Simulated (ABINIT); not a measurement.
## GaS (P6_3/mmc): changed settings of a GW run in ABINIT

A base run on GaS (P6_3/mmc), then changed inputs.

Method: PBE and many-body steps on it, plane waves, in ABINIT 10.8.3.

## Step 1: The structure

Symmetry: P6_3/mmc, No. 194, hexagonal system. The conventional cell has a = 3.585 Å, b = 3.585 Å, c = 15.500 Å, α = 90.00°, β = 90.00°, γ = 120.00°. Nearest to Ga lie 3 S at 2.34 Å and 1 Ga at 2.48 Å. Nearest to S lie 3 Ga at 2.34 Å. Farther neighbours and most contacts between anions are not listed.

Coordinates:

```cif
data_structure
_symmetry_space_group_name_H-M 'P 1'
_symmetry_Int_Tables_number 1
_cell_length_a 3.5850
_cell_length_b 3.5850
_cell_length_c 15.5000
_cell_angle_alpha 90.000
_cell_angle_beta 90.000
_cell_angle_gamma 120.000
_cell_volume 172.52
loop_
_atom_site_label
_atom_site_type_symbol
_atom_site_fract_x
_atom_site_fract_y
_atom_site_fract_z
_atom_site_occupancy
Ga1 Ga 0.33333 0.66667 0.17000 1
Ga2 Ga 0.66667 0.33333 0.67000 1
Ga3 Ga 0.33333 0.66667 0.33000 1
Ga4 Ga 0.66667 0.33333 0.83000 1
S5 S 0.33333 0.66667 0.60000 1
S6 S 0.66667 0.33333 0.10000 1
S7 S 0.33333 0.66667 0.90000 1
S8 S 0.66667 0.33333 0.40000 1
```

The cell and positions come from the Crystallography Open Database and are kept as given unless a step says otherwise.

## Step 2: Screening, 3×3×1 mesh, 135 bands, screening to 87.1 eV

This step: ABINIT 10.8.3; RPA screening on PBE, plane waves, norm-conserving pseudopotentials.

The RPA dielectric matrix is built and inverted for each q.

run.abi reads:

```
acell 3*1.0 Angstrom
rprim 
  3.585000000019 -0.000000000004 0.000000000000
  -1.792500000006 3.104701072586 0.000000000000
  0.000000000000 0.000000000000 15.500000000000
ntypat 2
znucl 31 16
natom 8
typat 1 1 1 1 2 2 2 2
xred 
  0.333333333333 0.666666666667 0.170000000000
  0.666666666667 0.333333333333 0.670000000000
  0.333333333333 0.666666666667 0.330000000000
  0.666666666667 0.333333333333 0.830000000000
  0.333333333333 0.666666666667 0.600000000000
  0.666666666667 0.333333333333 0.100000000000
  0.333333333333 0.666666666667 0.900000000000
  0.666666666667 0.333333333333 0.400000000000
pp_dirpath "pseudos"
pseudos "Ga.upf, S.upf"
ecut 45
ngkpt 3 3 1
nshiftk 1
shiftk 0 0 0
kptopt 1
chksymbreak 0
istwfk *1
occopt 1
irdwfk 1
optdriver 3
nband 135
ecuteps 3.2
inclvkb 2
awtr 1
symchi 1
indata_prefix "in"
outdata_prefix "out"
tmpdata_prefix "tmp"
```

Run with:

```
$ OMP_NUM_THREADS=1 mpirun -n 4 abinit run.abi > log
```

Output:

```text
.Version 10.8.3 of ABINIT. v10.8.2 released Aug 2026.

 Symmetries : space group P6_3/m m c (#194); Bravais hP (primitive hexag.)
[... echo of the input left out ...]
== DATASET  1 ==================================================================
-   mpi_nproc: 4, omp_nthreads: 1 (-1 if OMP is not activated)

--- !DatasetInfo
iteration_state: {dtset: 1, }
dimensions: {natom: 8, nkpt: 3, mband: 135, nsppol: 1, nspinor: 1, nspden: 1, mpw: 16842, }
cutoff_energies: {ecut:  45.0, pawecutdg:  -1.0, }
electrons: {nelect:   1.08000000E+02, charge:   0.00000000E+00, occopt:   1.00000000E+00, tsmear:   1.00000000E-02, }

 SCREENING: Calculation of the susceptibility and dielectric matrices

 Based on a program developped by R.W. Godby, V. Olevano, G. Onida, and L. Reining.
 Incorporated in ABINIT by V. Olevano, G.-M. Rignanese, and M. Torrent.
.Using double precision arithmetic ; gwpc =  8

[... cell and pseudopotentials left out ...]
--------------------------------------------------------------------------------

 ==== K-mesh for the wavefunctions ====
 Number of points in the irreducible wedge :     3
[... list of points left out ...]
 Together with 24 symmetry operations and time-reversal symmetry
 yields     9 points in the full Brillouin Zone.

 ==== Q-mesh for the screening function ====
 Number of points in the irreducible wedge :     3
[... list of points left out ...]
 Together with 24 symmetry operations and time-reversal symmetry
 yields     9 points in the full Brillouin Zone.

 setmesh: FFT mesh size selected  =    24x   24x  120
          total number of points  =        69120

 vcoul_init : cutoff-mode = AUXILIARY_FUNCTION
 q-points for optical limit:   1
     1)      0.000010    0.000020    0.000030

- screening: taking advantage of time-reversal symmetry
- Maximum band index for partially occupied states nbvw = 54
- Remaining bands to be divided among processors   nbcw = 81
- Number of bands treated by each node ~20

 Number of electrons calculated from density =  108.0000; Expected =  108.0000
 average of density, n =  0.092766
 r_s =    1.3704
 omega_plasma =   29.3798 [eV]

 calculating chi0 at frequencies [eV] :
  1    0.000000E+00    0.000000E+00
  2    0.000000E+00    2.937980E+01

--------------------------------------------------------------------------------
  q-point number  1        q = ( 0.000000, 0.000000, 0.000000) [r.l.u.]
--------------------------------------------------------------------------------
[... chi0 elements left out ...]
 For q-point:  0.000010 0.000020 0.000030
  dielectric constant =   9.6149
  dielectric constant without local fields =  11.0255

  Average fulfillment of the sum rule on Im[epsilon] for q-point    1 :     30.43  [%]
[... wings left out ...]
  q-point number  2        q = ( 0.333333, 0.000000, 0.000000) [r.l.u.]
--------------------------------------------------------------------------------
[... chi0 elements left out ...]
  Average fulfillment of the sum rule on Im[epsilon] for q-point    2 :     27.99  [%]

 [... 1 further q-points ...]
```

The job ended after 3.1 min (4 MPI ranks of Intel Xeon Platinum 8259CL at 2.50GHz (Skylake/Cascade Lake), shared host; peak memory 2.2 GiB; 12 min of CPU time).

This step gave:

- ε∞ with local fields, on this mesh, along the program's q direction: 9.615
- the same without local fields: 11.03
- plasma frequency: 29.38 eV
- plane waves in the screening matrix: 329

Local fields lower ε∞ by 13 %. On a Γ-centred mesh this coarse the value itself is usually too large, while a short band sum pulls it down.

## Step 3: Base

The self-energy is evaluated for the states that the input lists, and the levels follow from it, in one-shot runs by the linearised quasiparticle equation.

This step: G0W0 on PBE, plane waves, norm-conserving pseudopotentials.

Changes to run.abi since step 2:

```diff
@@ -29,8 +29,15 @@
 irdwfk 1
-optdriver 3
+optdriver 4
 nband 135
+gwcalctyp 0
+ecutsigx 45
+symsigma 1
+nkptgw 1
+kptgw 
+  0.0000000000 0.0000000000 0.0000000000
+bdgw 
+  52 56
 ecuteps 3.2
-inclvkb 2
-awtr 1
-symchi 1
+irdscr 1
+ppmodel 1
 indata_prefix "in"
```

Output:

```text
.Version 10.8.3 of ABINIT. v10.8.2 released Aug 2026.

 Symmetries : space group P6_3/m m c (#194); Bravais hP (primitive hexag.)
[... echo of the input left out ...]
== DATASET  1 ==================================================================
-   mpi_nproc: 4, omp_nthreads: 1 (-1 if OMP is not activated)

--- !DatasetInfo
iteration_state: {dtset: 1, }
dimensions: {natom: 8, nkpt: 3, mband: 135, nsppol: 1, nspinor: 1, nspden: 1, mpw: 16842, }
cutoff_energies: {ecut:  45.0, pawecutdg:  -1.0, }
electrons: {nelect:   1.08000000E+02, charge:   0.00000000E+00, occopt:   1.00000000E+00, tsmear:   1.00000000E-02, }

 SIGMA: Calculation of the GW corrections

 Based on a program developped by R.W. Godby, V. Olevano, G. Onida, and L. Reining.
 Incorporated in ABINIT by V. Olevano, G.-M. Rignanese, and M. Torrent.
.Using double precision arithmetic ; gwpc =  8

[... cell and pseudopotentials left out ...]
--------------------------------------------------------------------------------

 ==== K-mesh for the wavefunctions ====
 Number of points in the irreducible wedge :     3
[... list of points left out ...]
 Together with 24 symmetry operations and time-reversal symmetry
 yields     9 points in the full Brillouin Zone.

 ==== Q-mesh for screening function ====
 Number of points in the irreducible wedge :     3
[... list of points left out ...]
 Together with 24 symmetry operations and time-reversal symmetry
 yields     9 points in the full Brillouin Zone.

 vcoul_init : cutoff-mode = AUXILIARY_FUNCTION
 q-points for optical limit:   1
     1)      0.000010    0.000020    0.000030
 setmesh: FFT mesh size selected  =    36x   36x  180
          total number of points  =       233280

 Number of electrons calculated from density =  108.0000; Expected =  108.0000
 average of density, n =  0.092766
 r_s =    1.3704
 omega_plasma =   29.3798 [eV]

 === KS Band Gaps ===
  >>>> For spin  1
   Minimum direct gap =   1.6435 [eV], located at k-point      :   0.0000  0.0000  0.0000
   Fundamental gap    =   1.6435 [eV], Top of valence bands at :   0.0000  0.0000  0.0000
                                       Bottom of conduction at :   0.0000  0.0000  0.0000
 SIGMA fundamental parameters:
 PLASMON POLE MODEL  1
 number of plane-waves for SigmaX                16751
 number of plane-waves for SigmaC and W            329
 number of plane-waves for wavefunctions         16751
 number of bands                                   135
 number of independent spin polarizations            1
 number of spinorial components                      1
 number of k-points in IBZ                           3
 number of q-points in IBZ                           3
 number of symmetry operations                      24
 number of k-points in BZ                            9
 number of q-points in BZ                            9
 number of frequencies for dSigma/dE                 9
 frequency step for dSigma/dE [eV]                0.25
 number of omega for Sigma on real axis              0
 max omega for Sigma on real axis  [eV]           0.00
 zcut for avoiding poles [eV]                     0.10

 EPSILON^-1 parameters (SCR file):
 dimension of the eps^-1 matrix on file            329
 dimension of the eps^-1 matrix used               329
 number of plane-waves for wavefunctions         16751
 number of bands                                   135
 number of q-points in IBZ                           3
 number of frequencies                               2
 number of real frequencies                          1
 number of imag frequencies                          1

 matrix elements of self-energy operator (all in [eV])

 Perturbative Calculation

--- !SelfEnergy_ee
iteration_state: {dtset: 1, }
kpoint     : [   0.000,    0.000,    0.000, ]
spin       : 1
KS_gap     :    1.644
QP_gap     :    2.786
Delta_QP_KS:    1.143
data: !SigmaeeData |
     Band     E0 <VxcDFT>   SigX SigC(E0)      Z dSigC/dE  Sig(E)    E-E0       E
       52   3.102 -14.314 -17.624   2.935   0.777  -0.287 -14.606  -0.292   2.811
       53   3.102 -14.314 -17.624   2.935   0.777  -0.287 -14.606  -0.292   2.811
       54   4.527 -13.446 -15.736   2.030   0.785  -0.274 -13.650  -0.204   4.322
       55   6.170 -12.608  -8.033  -3.402   0.800  -0.250 -11.669   0.938   7.109
       56   6.872 -12.992  -8.247  -3.456   0.794  -0.259 -11.968   1.024   7.896

== END DATASET(S) ==============================================================
================================================================================

 -outvars: echo values of variables after computation  --------
           etotal      0.0000000000E+00
            nband         135
             nkpt           3
          spgroup         194
 [... the other variables as echoed above ...]

 Calculation completed.
```

Wall time 26 s (4 MPI ranks); peak memory 1.7 GiB.

Numbers from this step:

```yaml
g0w0_gap_on_the_points_computed: 2.787 eV
starting_gap_on_the_mesh: 1.644 eV
k_of_the_valence_top: 0, 0, 0
k_of_the_conduction_bottom: 0, 0, 0
z_at_the_valence_top: 0.785
z_at_the_conduction_bottom: 0.8
least_direct_g0w0_gap_on_the_computed_points: 2.787 eV
```

The gap on the mesh goes from 1.64 eV to 2.79 eV, a correction of +1.14 eV.

## Step 4: Exchange cutoff

Changes to run.abi since step 3:

```diff
@@ -32,3 +32,3 @@
 gwcalctyp 0
-ecutsigx 45
+ecutsigx 6.8
 symsigma 1
```

Output:

```text
.Version 10.8.3 of ABINIT. v10.8.2 released Aug 2026.

 Symmetries : space group P6_3/m m c (#194); Bravais hP (primitive hexag.)
[... echo of the input left out ...]
== DATASET  1 ==================================================================
-   mpi_nproc: 4, omp_nthreads: 1 (-1 if OMP is not activated)

--- !DatasetInfo
iteration_state: {dtset: 1, }
dimensions: {natom: 8, nkpt: 3, mband: 135, nsppol: 1, nspinor: 1, nspden: 1, mpw: 16842, }
cutoff_energies: {ecut:  45.0, pawecutdg:  -1.0, }
electrons: {nelect:   1.08000000E+02, charge:   0.00000000E+00, occopt:   1.00000000E+00, tsmear:   1.00000000E-02, }

 SIGMA: Calculation of the GW corrections

 Based on a program developped by R.W. Godby, V. Olevano, G. Onida, and L. Reining.
 Incorporated in ABINIT by V. Olevano, G.-M. Rignanese, and M. Torrent.
.Using double precision arithmetic ; gwpc =  8

[... cell and pseudopotentials left out ...]
--------------------------------------------------------------------------------

 ==== K-mesh for the wavefunctions ====
 Number of points in the irreducible wedge :     3
[... list of points left out ...]
 Together with 24 symmetry operations and time-reversal symmetry
 yields     9 points in the full Brillouin Zone.

 ==== Q-mesh for screening function ====
 Number of points in the irreducible wedge :     3
[... list of points left out ...]
 Together with 24 symmetry operations and time-reversal symmetry
 yields     9 points in the full Brillouin Zone.

 vcoul_init : cutoff-mode = AUXILIARY_FUNCTION
 q-points for optical limit:   1
     1)      0.000010    0.000020    0.000030
 setmesh: FFT mesh size selected  =    30x   30x  128
          total number of points  =       115200

 Number of electrons calculated from density =  108.0000; Expected =  108.0000
[...]
number of q-points in IBZ                           3
 number of symmetry operations                      24
 number of k-points in BZ                            9
 number of q-points in BZ                            9
 number of frequencies for dSigma/dE                 9
 frequency step for dSigma/dE [eV]                0.25
 number of omega for Sigma on real axis              0
 max omega for Sigma on real axis  [eV]           0.00
 zcut for avoiding poles [eV]                     0.10

 EPSILON^-1 parameters (SCR file):
 dimension of the eps^-1 matrix on file            329
 dimension of the eps^-1 matrix used               329
 number of plane-waves for wavefunctions         16751
 number of bands                                   135
 number of q-points in IBZ                           3
 number of frequencies                               2
 number of real frequencies                          1
 number of imag frequencies                          1

 matrix elements of self-energy operator (all in [eV])

 Perturbative Calculation

--- !SelfEnergy_ee
iteration_state: {dtset: 1, }
kpoint     : [   0.000,    0.000,    0.000, ]
spin       : 1
KS_gap     :    1.644
QP_gap     :    3.009
Delta_QP_KS:    1.366
data: !SigmaeeData |
     Band     E0 <VxcDFT>   SigX SigC(E0)      Z dSigC/dE  Sig(E)    E-E0       E
       52   3.102 -14.314 -17.179   2.935   0.777  -0.287 -14.259   0.055   3.157
       53   3.102 -14.314 -17.179   2.935   0.777  -0.287 -14.259   0.055   3.157
       54   4.527 -13.446 -15.315   2.030   0.785  -0.274 -13.320   0.126   4.653
       55   6.170 -12.608  -7.342  -3.402   0.800  -0.250 -11.116   1.492   7.662
       56   6.872 -12.992  -7.612  -3.456   0.794  -0.259 -11.464   1.528   8.400

== END DATASET(S) ==============================================================
================================================================================

 -outvars: echo values of variables after computation  --------
           etotal      0.0000000000E+00
            nband         135
             nkpt           3
          spgroup         194
 [... the other variables as echoed above ...]

 Calculation completed.
```

Elapsed: 22 s, on 4 MPI ranks; peak memory 1.6 GiB.

This step gave:

```yaml
g0w0_gap_on_the_points_computed: 3.009 eV
starting_gap_on_the_mesh: 1.644 eV
k_of_the_valence_top: 0, 0, 0
k_of_the_conduction_bottom: 0, 0, 0
z_at_the_valence_top: 0.785
z_at_the_conduction_bottom: 0.8
least_direct_g0w0_gap_on_the_computed_points: 3.009 eV
```

## Step 5: Broadening of the poles

Changes to run.abi since step 4:

```diff
@@ -32,3 +32,3 @@
 gwcalctyp 0
-ecutsigx 6.8
+ecutsigx 45
 symsigma 1
@@ -42,2 +42,3 @@
 ppmodel 1
+zcut 0.5 eV
 indata_prefix "in"
```

Output:

```text
.Version 10.8.3 of ABINIT. v10.8.2 released Aug 2026.

 Symmetries : space group P6_3/m m c (#194); Bravais hP (primitive hexag.)
[... echo of the input left out ...]
== DATASET  1 ==================================================================
-   mpi_nproc: 4, omp_nthreads: 1 (-1 if OMP is not activated)

--- !DatasetInfo
iteration_state: {dtset: 1, }
dimensions: {natom: 8, nkpt: 3, mband: 135, nsppol: 1, nspinor: 1, nspden: 1, mpw: 16842, }
cutoff_energies: {ecut:  45.0, pawecutdg:  -1.0, }
[...]
54   4.527 -13.446 -15.736   2.030   0.785  -0.274 -13.650  -0.204   4.322
       55   6.170 -12.608  -8.033  -3.402   0.800  -0.250 -11.669   0.938   7.109
       56   6.872 -12.992  -8.247  -3.456   0.795  -0.259 -11.968   1.024   7.896

== END DATASET(S) ==============================================================
================================================================================

 -outvars: echo values of variables after computation  --------
           etotal      0.0000000000E+00
            nband         135
             nkpt           3
          spgroup         194
 [... the other variables as echoed above ...]

 Calculation completed.
```

The job ended after 29 s (4 MPI ranks; peak memory 1.7 GiB).

This step gave:

* G0W0 gap on the points computed: 2.787 eV
* starting gap on the mesh: 1.644 eV
* k of the valence top: 0, 0, 0
* k of the conduction bottom: 0, 0, 0
* least direct G0W0 gap on the computed points: 2.787 eV

Against G0W0 in ABINIT (3×3×1 mesh, 135 bands, screening to 87.1 eV, Godby-Needs plasmon pole), the gap moves by +0.000 eV.

[end of part 1 of 2]

[Paths, hosts, dates, memory and timing lines, banners, echoed tables and standing remarks are left out of the program output.]

[Logs are printed without paths, hosts, clocks, repeated set-up lines and the standing remarks that a program may print on its own settings, such as how far it seeks lower states.]

[Runs of the session that timed out or met a known fault of the program may be left out.]

[Hosts, paths, dates, database ids (printed as entryN), source tags and the programs' standing remarks are cut or masked in the printed files.]

[G0W0 gaps are taken among the corrected bands and points alone; a level outside them can change the order at an edge.]

[Where the unnamed code stands beside ABINIT at settings called matched, ABINIT's density can come from a denser mesh and the files from another edition; pairs whose starting gaps differed by over 0.03 eV were left out, so agreement reads better than it is.]
